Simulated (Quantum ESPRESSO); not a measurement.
# Mo (Im-3m): phonons against volume, part 2 of 6

Which modes of Mo drive its thermal expansion?

Quantum ESPRESSO 7.5; DFT PBEsol, scalar-relativistic, plane waves, GBRV ultrasoft pseudopotentials.

So far. Step 2 (A first coarse run): The start is under -4.2 GPa at this level and looks like a metal on this mesh.

### 3. Relaxation

The vibrations must be taken about the equilibrium of this functional, not about the starting cell, so the structure is relaxed.

Input file relax.in:

```
&control
   calculation = 'vc-relax'
   prefix = 'x'
   outdir = './tmp'
   pseudo_dir = './pseudo'
   tprnfor = .true.
   tstress = .true.
   forc_conv_thr = 2.0d-05
   etot_conv_thr = 1.0d-07
   nstep = 40
/
&system
   ibrav = 0
   nat = 1
   ntyp = 1
   ecutwfc = 40.0
   ecutrho = 240.0
   occupations = 'smearing'
   smearing = 'mv'
   degauss = 0.02
/
&electrons
   conv_thr = 1.0d-11
   mixing_beta = 0.7
   electron_maxstep = 100
/
&ions
/
&cell
   press_conv_thr = 0.1
/
ATOMIC_SPECIES
 Mo     95.9500  Mo.upf
CELL_PARAMETERS angstrom
    -1.573415000    1.573415000    1.573415000
     1.573415000   -1.573415000    1.573415000
     1.573415000    1.573415000   -1.573415000
ATOMIC_POSITIONS crystal
 Mo     0.000000000   0.000000000   0.000000000
K_POINTS automatic
 16 16 16 0 0 0
```

Command:

```
$ OMP_NUM_THREADS=1 mpirun -n 8 pw.x -nk 8 -in relax.in > relax.out
```

Output:

```text
[banner, memory and clock lines left out]
Program PWSCF v.7.5

     Message from routine setup:
     using ibrav=0 with symmetry is DISCOURAGED, use correct ibrav instead

     G-vector sticks info

     bravais-lattice index     =            0
     lattice parameter (alat)  =       5.1499  a.u.
     unit-cell volume          =     105.1445 (a.u.)^3
     number of atoms/cell      =            1
     number of atomic types    =            1
     number of electrons       =        14.00
     number of Kohn-Sham states=           11
     kinetic-energy cutoff     =      40.0000  Ry
     charge density cutoff     =     240.0000  Ry
     scf convergence threshold =      1.0E-11
     mixing beta               =       0.7000
     number of iterations used =            8  plain     mixing
     energy convergence thresh.=      1.0E-07
     force convergence thresh. =      2.0E-05
     press convergence thresh. =      1.0E-01
     Exchange-correlation= SLA  PW   PSX  PSC
                           (   1   4  10   8   0   0   0)
     nstep                     =           40

     celldm(1)=   5.149947  celldm(2)=   0.000000  celldm(3)=   0.000000
     celldm(4)=   0.000000  celldm(5)=   0.000000  celldm(6)=   0.000000

     crystal axes: (cart. coord. in units of alat)
               a(1) = (  -0.577350   0.577350   0.577350 )
               a(2) = (   0.577350  -0.577350   0.577350 )
               a(3) = (   0.577350   0.577350  -0.577350 )

     reciprocal axes: (cart. coord. in units 2 pi/alat)
               b(1) = ( -0.000000  0.866025  0.866025 )
               b(2) = (  0.866025 -0.000000  0.866025 )
               b(3) = (  0.866025  0.866025  0.000000 )

     PseudoPot. # 1 for Mo read from file:
     ./pseudo/Mo.upf
     Pseudo is Ultrasoft + core correction, Zval = 14.0
     Using radial grid of  889 points,  6 beta functions with:
                l(1) =   0
                l(2) =   0
                l(3) =   1
                l(4) =   1
                l(5) =   2
                l(6) =   2
     Q(r) pseudized with  6 coefficients,  rinner =    1.000   1.000   1.000
                                                       1.000   1.000

     atomic species   valence    mass     pseudopotential
     Mo               14.00    95.95000     Mo( 1.00)

     48 Sym. Ops., with inversion, found

   Cartesian axes

     site n.     atom                  positions (alat units)
         1        Mo     tau(   1) = (   0.0000000   0.0000000   0.0000000  )

     number of k points=   145  Marzari-Vanderbilt smearing, width (Ry)=  0.0200

     Number of k-points >= 100: set verbosity='high' to print them.

     Dense  grid:     6603 G-vectors     FFT dimensions: (  25,  25,  25)

     Smooth grid:     3559 G-vectors     FFT dimensions: (  24,  24,  24)

     Check: negative core charge=   -0.000004

     Initial potential from superposition of free atoms

     starting charge      13.9990, renormalised to      14.0000
     Starting wfcs are   13 randomized atomic wfcs

     per-process dynamical memory:    12.1 Mb

     Self-consistent Calculation

     iteration #  1     ecut=    40.00 Ry     beta= 0.70
     Davidson diagonalization with overlap
     ethr =  1.00E-02,  avg # of iterations =  2.9

     Threshold (ethr) on eigenvalues was too large:
     Diagonalizing with lowered threshold

     Davidson diagonalization with overlap
     ethr =  2.86E-04,  avg # of iterations =  2.4

     negative rho (up, down):  2.464E-05 0.000E+00

     total energy              =    -139.32762855 Ry
     estimated scf accuracy    <       0.04196664 Ry

     iteration #  2     ecut=    40.00 Ry     beta= 0.70
     Davidson diagonalization with overlap
     ethr =  3.00E-04,  avg # of iterations =  2.0

     negative rho (up, down):  1.476E-05 0.000E+00

     total energy              =    -139.33896875 Ry
     estimated scf accuracy    <       0.00476059 Ry

     iteration #  3     ecut=    40.00 Ry     beta= 0.70
     Davidson diagonalization with overlap
     ethr =  3.40E-05,  avg # of iterations =  2.6

     negative rho (up, down):  1.545E-05 0.000E+00

     total energy              =    -139.33973902 Ry
     estimated scf accuracy    <       0.00008183 Ry

     iteration #  4     ecut=    40.00 Ry     beta= 0.70
     Davidson diagonalization with overlap
     ethr =  5.84E-07,  avg # of iterations =  3.7

     negative rho (up, down):  1.633E-05 0.000E+00

     total energy              =    -139.33975118 Ry
     estimated scf accuracy    <       0.00000971 Ry

     iteration #  5     ecut=    40.00 Ry     beta= 0.70
     Davidson diagonalization with overlap
     ethr =  6.93E-08,  avg # of iterations =  2.0

     negative rho (up, down):  1.653E-05 0.000E+00

     total energy              =    -139.33975320 Ry
     estimated scf accuracy    <       0.00000002 Ry

     iteration #  6     ecut=    40.00 Ry     beta= 0.70
     Davidson diagonalization with overlap
     ethr =  1.50E-10,  avg # of iterations =  3.8

     negative rho (up, down):  1.649E-05 0.000E+00

     total energy              =    -139.33975323 Ry
     estimated scf accuracy    <          1.8E-09 Ry

     iteration #  7     ecut=    40.00 Ry     beta= 0.70
     Davidson diagonalization with overlap
     ethr =  1.32E-11,  avg # of iterations =  1.9

     negative rho (up, down):  1.648E-05 0.000E+00

     total energy              =    -139.33975323 Ry
     estimated scf accuracy    <          4.5E-10 Ry

     iteration #  8     ecut=    40.00 Ry     beta= 0.70
     Davidson diagonalization with overlap
     ethr =  3.20E-12,  avg # of iterations =  2.0

     negative rho (up, down):  1.648E-05 0.000E+00

     total energy              =    -139.33975323 Ry
     estimated scf accuracy    <          1.5E-11 Ry

     iteration #  9     ecut=    40.00 Ry     beta= 0.70
     Davidson diagonalization with overlap
     ethr =  1.10E-13,  avg # of iterations =  2.9

     negative rho (up, down):  1.648E-05 0.000E+00

     End of self-consistent calculation

     Number of k-points >= 100: set verbosity='high' to print the bands.

     the Fermi energy is    21.3165 ev

!    total energy              =    -139.33975323 Ry
     estimated scf accuracy    <          3.0E-12 Ry
     smearing contrib. (-TS)   =      -0.00009325 Ry
     internal energy E=F+TS    =    -139.33965998 Ry

     The total energy is F=E-TS. E is the sum of the following terms:
     one-electron contribution =     -17.75902160 Ry
     hartree contribution      =      17.58963469 Ry
     xc contribution           =     -19.22204460 Ry
     ewald contribution        =    -119.94822846 Ry

[...]
0.00000000  -0.00000004   0.00000000            0.00       -0.01        0.00
   0.00000000   0.00000000  -0.00000004            0.00        0.00       -0.01

     Energy error            =      4.0E-08 Ry
     Gradient error          =      0.0E+00 Ry/Bohr
     Cell gradient error     =      6.1E-03 kbar

     bfgs converged in   4 scf cycles and   3 bfgs steps
     (criteria: energy <  1.0E-07 Ry, force <  2.0E-05 Ry/Bohr, cell <  1.0E-01 kbar)

     End of BFGS Geometry Optimization

     Final enthalpy           =    -139.3401015992 Ry

     File ./tmp/x.bfgs deleted, as requested
Begin final coordinates
     new unit-cell volume =    103.15826 a.u.^3 (    15.28648 Ang^3 )
     density =     10.42285 g/cm^3

CELL_PARAMETERS (angstrom)
  -1.563444494   1.563444494   1.563444494
   1.563444494  -1.563444494   1.563444494
   1.563444494   1.563444494  -1.563444494

ATOMIC_POSITIONS (crystal)
Mo               0.0000000000        0.0000000000        0.0000000000
End final coordinates

     Writing config-only to output data dir ./tmp/x.save/ :
     XML data file

     Final scf calculation at the relaxed structure.
     The G-vectors are recalculated for the final unit cell
     Results may differ from those at the preceding step.

     G-vector sticks info

     bravais-lattice index     =            0
     lattice parameter (alat)  =       5.1499  a.u.
     unit-cell volume          =     103.1583 (a.u.)^3
     number of atoms/cell      =            1
     number of atomic types    =            1
     number of electrons       =        14.00
     number of Kohn-Sham states=           11
     kinetic-energy cutoff     =      40.0000  Ry
     charge density cutoff     =     240.0000  Ry
     scf convergence threshold =      1.0E-13
     mixing beta               =       0.7000
     number of iterations used =            8  plain     mixing
     press convergence thresh. =      1.0E-01
     Exchange-correlation= SLA  PW   PSX  PSC
                           (   1   4  10   8   0   0   0)

     celldm(1)=   5.149947  celldm(2)=   0.000000  celldm(3)=   0.000000
     celldm(4)=   0.000000  celldm(5)=   0.000000  celldm(6)=   0.000000

     crystal axes: (cart. coord. in units of alat)
               a(1) = (  -0.573692   0.573692   0.573692 )
               a(2) = (   0.573692  -0.573692   0.573692 )
               a(3) = (   0.573692   0.573692  -0.573692 )

     reciprocal axes: (cart. coord. in units 2 pi/alat)
               b(1) = ( -0.000000  0.871548  0.871548 )
               b(2) = (  0.871548 -0.000000  0.871548 )
               b(3) = (  0.871548  0.871548  0.000000 )

     PseudoPot. # 1 for Mo read from file:
     ./pseudo/Mo.upf
     Pseudo is Ultrasoft + core correction, Zval = 14.0
     Using radial grid of  889 points,  6 beta functions with:
                l(1) =   0
                l(2) =   0
                l(3) =   1
                l(4) =   1
                l(5) =   2
                l(6) =   2
     Q(r) pseudized with  6 coefficients,  rinner =    1.000   1.000   1.000
                                                       1.000   1.000

     atomic species   valence    mass     pseudopotential
     Mo               14.00    95.95000     Mo( 1.00)

     48 Sym. Ops., with inversion, found

   Cartesian axes

     site n.     atom                  positions (alat units)
         1        Mo     tau(   1) = (   0.0000000   0.0000000   0.0000000  )

     number of k points=   145  Marzari-Vanderbilt smearing, width (Ry)=  0.0200

     Number of k-points >= 100: set verbosity='high' to print them.

     Dense  grid:     6531 G-vectors     FFT dimensions: (  25,  25,  25)

     Smooth grid:     3511 G-vectors     FFT dimensions: (  24,  24,  24)

     Check: negative core charge=   -0.000004

     Initial potential from superposition of free atoms

     starting charge      13.9990, renormalised to      14.0000
     Starting wfcs are   13 randomized atomic wfcs

     per-process dynamical memory:    16.2 Mb

     Self-consistent Calculation

[...]
c_bands:  1 eigenvalues not converged
     c_bands:  1 eigenvalues not converged
[...]
total energy              =    -139.33941817 Ry
[...]
iteration #  3     ecut=    40.00 Ry     beta= 0.70
     Davidson diagonalization with overlap
     ethr =  3.05E-05,  avg # of iterations =  2.1

[...]
total energy              =    -139.34006354 Ry
     estimated scf accuracy    <       0.00007950 Ry

     iteration #  4     ecut=    40.00 Ry     beta= 0.70
     Davidson diagonalization with overlap
     ethr =  5.68E-07,  avg # of iterations =  3.1

[...]
total energy              =    -139.34007692 Ry
     estimated scf accuracy    <       0.00000987 Ry

     iteration #  5     ecut=    40.00 Ry     beta= 0.70
     Davidson diagonalization with overlap
     ethr =  7.05E-08,  avg # of iterations =  2.0

     negative rho (up, down):  1.268E-05 0.000E+00

     total energy              =    -139.34007849 Ry
     estimated scf accuracy    <       0.00000016 Ry

     iteration #  6     ecut=    40.00 Ry     beta= 0.70
     Davidson diagonalization with overlap
     ethr =  1.16E-09,  avg # of iterations =  2.7

     negative rho (up, down):  1.262E-05 0.000E+00

     total energy              =    -139.34007855 Ry
     estimated scf accuracy    <          5.4E-10 Ry

     iteration #  7     ecut=    40.00 Ry     beta= 0.70
     Davidson diagonalization with overlap
     ethr =  3.89E-12,  avg # of iterations =  4.2

     negative rho (up, down):  1.258E-05 0.000E+00

     total energy              =    -139.34007855 Ry
     estimated scf accuracy    <          4.8E-09 Ry

     iteration #  8     ecut=    40.00 Ry     beta= 0.70
     Davidson diagonalization with overlap
     ethr =  3.89E-12,  avg # of iterations =  3.0

     negative rho (up, down):  1.258E-05 0.000E+00

     total energy              =    -139.34007855 Ry
     estimated scf accuracy    <          1.3E-10 Ry

     iteration #  9     ecut=    40.00 Ry     beta= 0.70
     Davidson diagonalization with overlap
     ethr =  9.41E-13,  avg # of iterations =  2.0

     negative rho (up, down):  1.258E-05 0.000E+00

     total energy              =    -139.34007855 Ry
     estimated scf accuracy    <          2.6E-12 Ry

     iteration # 10     ecut=    40.00 Ry     beta= 0.70
     Davidson diagonalization with overlap
     ethr =  1.00E-13,  avg # of iterations =  2.0

     negative rho (up, down):  1.258E-05 0.000E+00

     End of self-consistent calculation

     Number of k-points >= 100: set verbosity='high' to print the bands.

     the Fermi energy is    21.8013 ev

!    total energy              =    -139.34007855 Ry
     estimated scf accuracy    <          7.0E-14 Ry
     smearing contrib. (-TS)   =      -0.00010140 Ry
     internal energy E=F+TS    =    -139.33997715 Ry

     The total energy is F=E-TS. E is the sum of the following terms:
     one-electron contribution =     -16.68412868 Ry
     hartree contribution      =      17.30530333 Ry
     xc contribution           =     -19.24798121 Ry
     ewald contribution        =    -120.71317059 Ry

     convergence has been achieved in  10 iterations

     negative rho (up, down):  1.258E-05 0.000E+00

     Forces acting on atoms (cartesian axes, Ry/au):

     atom    1 type  1   force =     0.00000000    0.00000000    0.00000000

     Total force =     0.000000     Total SCF correction =     0.000000

     Computing stress (Cartesian axis) and pressure

     negative rho (up, down):  1.258E-05 0.000E+00
          total   stress  (Ry/bohr**3)                   (kbar)     P=        0.48
   0.00000325  -0.00000000  -0.00000000            0.48       -0.00       -0.00
  -0.00000000   0.00000325  -0.00000000           -0.00        0.48       -0.00
  -0.00000000  -0.00000000   0.00000325           -0.00       -0.00        0.48

     XML data file, charge density, pseudopotentials, collected wavefunctions
```

The job ended after 10 s (8 MPI ranks of Arm Neoverse V1, shared host).

Relaxation path:

```csv
step,energy less that of the first step (eV),largest force (eV/Å),volume (Å³)
1,0.0000,0.0000,15.58
2,-0.0041,0.0000,15.18
3,-0.0047,0.0000,15.29
4,-0.0047,0.0000,15.29
5,-0.0044,0.0000,15.29
```

```csv
"conventional cell, symmetrised",before,after,change
a (Å),3.147,3.127,-0.6 %
b (Å),3.147,3.127,-0.6 %
c (Å),3.147,3.127,-0.6 %
volume (Å³/atom),15.58,15.29,-1.9 %
```

Final coordinates:

```cif
data_structure
_symmetry_space_group_name_H-M 'P 1'
_symmetry_Int_Tables_number 1
_cell_length_a 2.7080
_cell_length_b 2.7080
_cell_length_c 2.7080
_cell_angle_alpha 109.471
_cell_angle_beta 109.471
_cell_angle_gamma 109.471
_cell_volume 15.29
loop_
_atom_site_label
_atom_site_type_symbol
_atom_site_fract_x
_atom_site_fract_y
_atom_site_fract_z
_atom_site_occupancy
Mo1 Mo 0.00000 0.00000 0.00000 1
```

Numbers from this step:

| Quantity | Value |
| --- | --- |
| volume per atom | 15.29 Å³ |
| pressure | 0.04800 GPa |

After the last step pw.x solved the final cell once more on a basis chosen for it, which moves the energy without moving the atoms.

[end of part 2 of 6]

[Logs are printed without paths, hosts, clocks, repeated set-up lines and the standing remarks that a program may print on its own settings, such as how far it seeks lower states.]

[Hosts, paths, dates, database ids (printed as entryN), source tags and the programs' standing remarks are cut or masked in the printed files.]

[A step with changed settings may run another functional than the one named; its input shows which.]

[Pressures of single members of a volume series are the stress at the run's cutoff; with an incomplete basis they can lie off −dE/dV of the same runs, and they are not shown converged.]
